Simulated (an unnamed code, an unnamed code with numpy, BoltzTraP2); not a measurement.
# Carriers in SnS, part 3 of 4

How do electrons and holes move in SnS? Find the band edges, their curvature and the transport coefficients against doping.

unnamed code; DFT PBEsol, scalar-relativistic, plane waves, PAW.

So far. Step 4 (Bands over the whole zone): On this path the gap is indirect, 0.68 eV, with the valence top between Γ and Z and the conduction bottom between Y and Γ. The least direct gap is 0.80 eV. Step 7 (Curvature at the band edges): The refined gap is 0.666 eV, 242 meV under the value on the ground-state mesh, which misses an extremum.

### 8. Transport from the interpolated bands

Boltzmann transport with one relaxation time: doping only moves the chemical potential, and τ drops out of the Seebeck and Hall coefficients.

This step: DFT PBEsol, scalar-relativistic, plane waves, PAW (unnamed code with numpy post-processing).

Numbers from this step:

- hole density-of-states mass at 300 K: 0.511 m_e, all valleys
- electron density-of-states mass at 300 K: 0.268 m_e, all valleys; rough where light
- gap used: 0.6661 eV

Rigid bands, constant relaxation time; rows that the mesh does not resolve are left out. Transport, by row, the first 40 of 46 rows:

```csv
T (K),"doping (cm^-3, + holes)",mu - E_VBM (eV),S x (uV/K),S y (uV/K),S z (uV/K),sigma/tau x (1/(Ω m s)),sigma/tau y (1/(Ω m s)),sigma/tau z (1/(Ω m s)),kappa_e/tau x (W/(m K s)),kappa_e/tau y (W/(m K s)),kappa_e/tau z (W/(m K s)),S² sigma/tau x (W/(m K² s)),S² sigma/tau y (W/(m K² s)),S² sigma/tau z (W/(m K² s)),"R_H, B along z (cm³/C)",Lorenz number (1e-8 V²/K²),conductivity mass (m_e),minority/majority carriers,mean S with tau ~ 1/DOS (uV/K)
300,-1.00e21,1.084,-44.5,-35.7,-40.9,1.40e20,6.44e19,6.20e19,1.00e15,4.68e14,4.38e14,2.77e11,8.22e10,1.04e11,-0.00497,2.39,0.318,5.70e-21,-10.5
300,-3.00e20,0.9509,-94,-45.4,-63.9,4.12e19,3.06e19,2.36e19,2.92e14,2.28e14,1.78e14,3.64e11,6.31e10,9.64e10,-0.0134,2.44,0.266,3.20e-18,-5.2
300,-1.00e20,0.856,-152.8,-55.1,-68.6,8.47e18,1.64e19,1.01e19,7.68e13,1.17e14,7.96e13,1.98e11,4.98e10,4.77e10,-0.0436,2.61,0.242,3.80e-16,0.6
300,-3.00e18,0.6673,-286.1,-260.4,-262.4,1.51e17,7.67e17,4.28e17,1.31e12,4.21e12,2.44e12,1.24e10,5.20e10,2.94e10,-2.04,1.97,0.188,1.90e-11,-206.9
300,-1.00e18,0.6356,-374.8,-351.2,-353.4,5.06e16,2.59e17,1.44e17,4.24e11,1.40e12,8.05e11,7.10e9,3.20e10,1.80e10,-6.15,1.93,0.186,1.90e-10,-297
300,-1.00e17,0.5745,-570.5,-547.9,-550.1,5.07e15,2.61e16,1.45e16,4.19e10,1.39e11,8.02e10,1.65e9,7.83e9,4.38e9,-61.5,1.91,0.185,2.00e-8,-493.3
300,1.00e17,0.1168,744.2,726.9,715.7,1.14e15,1.23e16,4.26e15,8.19e9,6.55e10,2.65e10,6.31e8,6.49e9,2.18e9,61.8,1.89,0.478,2.10e-8,644.6
300,1.00e18,0.0571,546.3,528.8,517.8,1.14e16,1.23e17,4.25e16,8.18e10,6.54e11,2.65e11,3.40e9,3.43e10,1.14e10,6.17,1.89,0.479,2.00e-10,447
300,3.00e18,0.0282,452.7,434.9,424.3,3.41e16,3.67e17,1.27e17,2.45e11,1.95e12,7.92e11,6.99e9,6.94e10,2.28e10,2.06,1.89,0.48,2.20e-11,354
300,1.00e19,-0.0043,352.4,333.7,324.6,1.13e17,1.21e18,4.14e17,8.11e11,6.44e12,2.61e12,1.40e10,1.35e11,4.36e10,0.615,1.89,0.486,1.90e-12,256.3
300,3.00e19,-0.0367,266.2,244.9,239.9,3.35e17,3.57e18,1.19e18,2.41e12,1.88e13,7.62e12,2.37e10,2.14e11,6.83e10,0.204,1.89,0.498,1.80e-13,177.6
300,1.00e20,-0.0803,183.1,153.8,161.2,1.11e18,1.13e19,3.61e18,8.06e12,6.00e13,2.39e13,3.71e10,2.67e11,9.38e10,0.0597,1.91,0.528,1.00e-14,116.8
300,3.00e20,-0.1433,121,78.3,100.7,3.77e18,3.07e19,1.08e19,2.67e13,1.82e14,7.09e13,5.53e10,1.88e11,1.09e11,0.0186,2.06,0.56,2.90e-16,71.8
300,1.00e21,-0.2933,45.6,27.4,39,1.92e19,7.88e19,4.03e19,1.30e14,5.50e14,2.77e14,3.99e10,5.92e10,6.14e10,0.00434,2.31,0.611,2.70e-19,12.5
600,-1.00e21,1.069,-85.9,-67.9,-76.1,1.34e20,6.25e19,5.91e19,1.67e15,8.72e14,7.72e14,9.85e11,2.88e11,3.42e11,-0.00486,2.17,0.331,6.10e-11,-19.7
600,-3.00e20,0.9244,-161.8,-91.6,-117,3.97e19,2.84e19,2.24e19,5.04e14,4.18e14,3.31e14,1.04e12,2.39e11,3.07e11,-0.0139,2.31,0.28,3.30e-9,-17.6
600,-1.00e20,0.8202,-242.4,-121.4,-148.1,1.05e19,1.38e19,9.16e18,1.65e14,1.91e14,1.46e14,6.16e11,2.03e11,2.01e11,-0.04,2.5,0.253,7.50e-8,-43.4
600,-3.00e19,0.7251,-324.1,-185.5,-206,2.47e18,5.27e18,3.22e18,5.09e13,6.53e13,4.86e13,2.60e11,1.81e11,1.36e11,-0.145,2.51,0.231,1.60e-6,-115.1
600,-1.00e19,0.6545,-403.3,-265.9,-283.4,7.52e17,1.92e18,1.14e18,1.72e13,2.24e13,1.64e13,1.22e11,1.36e11,9.16e10,-0.457,2.45,0.222,1.90e-5,-197.4
600,-3.00e18,0.5867,-499.6,-364.1,-380.4,2.18e17,5.94e17,3.51e17,5.21e12,6.89e12,4.98e12,5.44e10,7.88e10,5.08e10,-1.55,2.45,0.218,2.30e-4,-296.1
600,-1.00e18,0.5284,-591.2,-455.4,-472,7.22e16,2.01e17,1.18e17,1.79e12,2.61e12,1.78e12,2.52e10,4.16e10,2.63e10,-4.67,2.64,0.217,0.0021,-388.9
600,-1.00e17,0.4172,-726.4,-521.2,-579.3,8.71e15,2.57e16,1.47e16,6.49e11,3.00e12,1.26e12,4.60e9,6.97e9,4.92e9,-35.2,16.7,-,0.15,-557.9
600,1.00e17,0.3205,27.4,431.4,284.3,2.85e15,1.61e16,6.65e15,1.40e12,4.49e12,2.41e12,2140000,3.00e9,5.37e8,-7.71,54,-,0.15,-296.4
600,1.00e18,0.2099,641.4,604.6,619.2,1.32e16,1.06e17,3.83e16,4.65e11,1.60e12,8.41e11,5.43e9,3.87e10,1.47e10,5.25,3.08,0.539,0.0021,520.3
600,3.00e18,0.1529,565.5,516,534.6,3.92e16,3.15e17,1.14e17,6.11e11,3.04e12,1.43e12,1.25e10,8.40e10,3.25e10,1.81,1.81,0.542,2.40e-4,468.8
600,1.00e19,0.0897,464.5,413.3,432.8,1.31e17,1.05e18,3.78e17,1.74e12,9.44e12,4.36e12,2.82e10,1.79e11,7.09e10,0.544,1.66,0.543,2.10e-5,371.7
600,3.00e19,0.0301,371.5,319.7,340.4,3.95e17,3.12e18,1.13e18,5.14e12,2.81e13,1.29e13,5.45e10,3.18e11,1.31e11,0.18,1.66,0.547,2.20e-6,281.7
600,1.00e20,-0.0418,272.1,219.3,242.9,1.36e18,1.01e19,3.73e18,1.74e13,9.42e13,4.26e13,1.00e11,4.85e11,2.20e11,0.053,1.69,0.557,1.70e-7,189.9
600,3.00e20,-0.1263,184.3,132.5,159,4.49e18,2.82e19,1.13e19,5.59e13,2.89e14,1.30e14,1.52e11,4.94e11,2.86e11,0.0168,1.8,0.577,1.10e-8,113.1
600,1.00e21,-0.2806,93,58.7,76.2,1.83e19,7.43e19,3.80e19,2.46e14,9.48e14,4.73e14,1.58e11,2.56e11,2.21e11,0.00421,2.13,0.647,1.60e-10,27.1
900,-1.00e21,1.046,-120.2,-95.8,-106,1.24e20,5.94e19,5.54e19,2.13e15,1.17e15,1.03e15,1.80e12,5.45e11,6.22e11,-0.00483,2.01,0.353,2.00e-7,-28.8
900,-3.00e20,0.8846,-206.7,-136.5,-162.2,3.79e19,2.55e19,2.06e19,6.58e14,5.28e14,4.22e14,1.62e12,4.75e11,5.42e11,-0.0143,2.13,0.302,5.20e-6,-45.4
900,-1.00e20,0.7661,-295.1,-186.4,-217,1.14e19,1.11e19,7.98e18,2.22e14,2.25e14,1.77e14,9.97e11,3.85e11,3.76e11,-0.0404,2.27,0.277,7.20e-5,-94.2
900,-3.00e19,0.6545,-393.9,-264.2,-294.6,3.15e18,3.90e18,2.64e18,6.92e13,7.91e13,6.12e13,4.89e11,2.73e11,2.29e11,-0.133,2.4,0.262,0.001,-176.8
900,-1.00e19,0.5633,-483.7,-342.4,-374.6,1.02e18,1.40e18,9.23e17,2.59e13,3.81e13,2.60e13,2.39e11,1.64e11,1.30e11,-0.394,2.99,0.255,0.0098,-262.7
900,-3.00e18,0.4743,-561.6,-373.8,-426.7,3.35e17,4.93e17,3.17e17,1.57e13,4.39e13,2.28e13,1.06e11,6.89e10,5.77e10,-1.12,7.99,-,0.094,-347.5
900,-1.00e18,0.419,-565.3,-261.5,-364,1.72e17,2.89e17,1.75e17,1.95e13,6.52e13,3.25e13,5.50e10,1.98e10,2.32e10,-1.78,20.5,-,0.39,-378.6
900,-1.00e17,0.3859,-511.9,-95.3,-235.6,1.21e17,2.40e17,1.35e17,2.49e13,7.65e13,4.00e13,3.16e10,2.18e9,7.50e9,-1.87,31.7,-,0.91,-367.5
900,1.00e17,0.3783,-489.5,-47.7,-194,1.12e17,2.36e17,1.30e17,2.64e13,7.79e13,4.15e13,2.69e10,5.37e8,4.88e9,-1.81,33.9,-,0.91,-359.1
900,1.00e18,0.3454,-336.1,165.1,21.2,8.73e16,2.40e17,1.19e17,3.26e13,7.64e13,4.45e13,9.86e9,6.54e9,53700000,-1.2,38.2,-,0.39,-285.9
```

Mean of the diagonal. The Seebeck coefficient by p-type doping:

```csv
p-type doping (cm^-3),300 K (μV/K),600 K (μV/K),900 K (μV/K)
1.0e17,729,248,-244
1.0e18,531,622,-49.9
3.0e18,437,539,270
1.0e19,337,437,440
3.0e19,250,344,388
1.0e20,166,245,291
3.0e20,100,159,201
1.0e21,37.3,76,114
```

The density of states has structure finer than the step of the table below, so its rows give means over 0.1 eV, whole bins alone (the curve runs from -1.5 to 2.16 eV). Peaks (eV: height): -1.10: 6.63, -0.60: 8.83, 1.90: 5.90.

Density of states against energy, zero at the valence-band maximum; means over each step:

```csv
energy (eV),density of states (states/eV/cell)
-1.4,4.91
-1.3,4.95
-1.2,5.12
-1.1,6.03
-1.0,5.04
-0.9,5.20
-0.8,5.55
-0.7,6.71
-0.6,6.90
-0.5,3.35
-0.4,1.63
-0.3,1.10
-0.2,0.858
-0.1,0.584
0.0,0.0235
0.1,0
0.2,0
0.3,0
0.4,0
0.5,0
0.6,0
0.7,0.0364
0.8,0.119
0.9,0.366
1.0,0.928
1.1,1.48
1.2,2.16
1.3,2.63
1.4,3.27
1.5,3.22
1.6,3.95
1.7,4.46
1.8,5.07
1.9,5.50
2.0,4.42
2.1,4.49
```

The hot, lightly doped rows show conduction by both carriers. Its onset is set by the gap, which a semilocal level does not get right.

Settings: bands on 6×12×12 points, 1264 star functions (5 a point), sums on 28×81×72; no shift of the gap.

The thermal density-of-states mass of electrons, 0.27 mₑ, differs from 0.37 mₑ from the curvature and the valley count: the parabola holds only over less than kT, as along a flat, narrow band, or the sum near the edge is coarse.

### 9. BoltzTraP2

BoltzTraP2 reads the same dense bands, as an independent check.

This step: DFT PBEsol, scalar-relativistic, plane waves, PAW; rigid bands, constant relaxation time (BoltzTraP2 26.3.1).

The run is started by

```
$ btp2 -vv -n 4 interpolate -m 5 -e -0.1 -E 0.1 boltztrap.boltztrap
$ btp2 -vv -n 4 integrate interpolation.bt2 300:1000:300
```

Numbers of over 12 decimals in the logs are rounded to 6 here.

Log:

```text
[... loader messages cut ...]
INFO    │ successfully loaded a VASP calculation
INFO    │ Fermi energy: 0.312187
INFO    │ Number of independent second-order linear response tensors: 3
INFO    │ Nvalence (before BANDANA) = 80.0
INFO    │ BANDANA output
INFO    │ 31 0.126162 0.213818 True
INFO    │ 32 0.149847 0.221797 True
INFO    │ 33 0.149847 0.227923 True
INFO    │ 34 0.155552 0.234912 True
INFO    │ 35 0.155552 0.235977 True
INFO    │ 36 0.204531 0.273852 True
INFO    │ 37 0.207997 0.282139 True
INFO    │ 38 0.237912 0.297645 True
INFO    │ 39 0.237912 0.299182 True
INFO    │ 40 0.325192 0.400388 True
INFO    │ 41 0.336739 0.405616 True
INFO    │ 42 0.350778 0.430323 True
INFO    │ 43 0.356464 0.430323 True
INFO    │ 44 0.375511 0.466438 True
INFO    │ 45 0.375659 0.466438 True
INFO    │ 46 0.391822 0.473309 True
INFO    │ 47 0.391822 0.480557 True
INFO    │ Nvalence (after BANDANA chops off low and high lying bands) = 18.0
INFO    │ there are 196 irreducible k points in the input
INFO    │ 980 irreducible k points have been requested
INFO    │ 8 unique rotations
INFO    │ 7840 total k points in the sphere
INFO    │ 1192 irreducible k points have been generated
INFO    │ the interpolation took 0.142 s
INFO    │ about to save the results to <dir>
INFO    │ saving the results took 0.109 s
INFO    │ successfully loaded a BT2 calculation
INFO    │ Fermi energy: 0.312187
INFO    │ sucessfully loaded interpolation.bt2
INFO    │ rebuilding the bands took 0.261 s
INFO    │ computing the DOS took 0.184 s
INFO    │ smoothing the DOS took 0.00091 s
INFO    │ Temperatures: [300. 600. 900.]
INFO    │ Fermi level from DFT: 0.312187
INFO    │ Refined Fermi level: 0.312292
INFO    │ Intrinsic chemical potential for each T: [0.31229152 0.31229152 0.31229152]
INFO
```

Elapsed: 6.3 s, on 4 threads of Arm Neoverse N1, shared host; peak memory 1.4 GiB.

(Part 3 of 4 ends here.)

[Launcher and loader lines and one remark on files are left out of these logs.]

[Logs are printed without paths, hosts, clocks, repeated set-up lines and the standing remarks that a program may print on its own settings, such as how far it seeks lower states.]

[Hosts, paths, dates, database ids (printed as entryN), source tags and the programs' standing remarks are cut or masked in the printed files.]
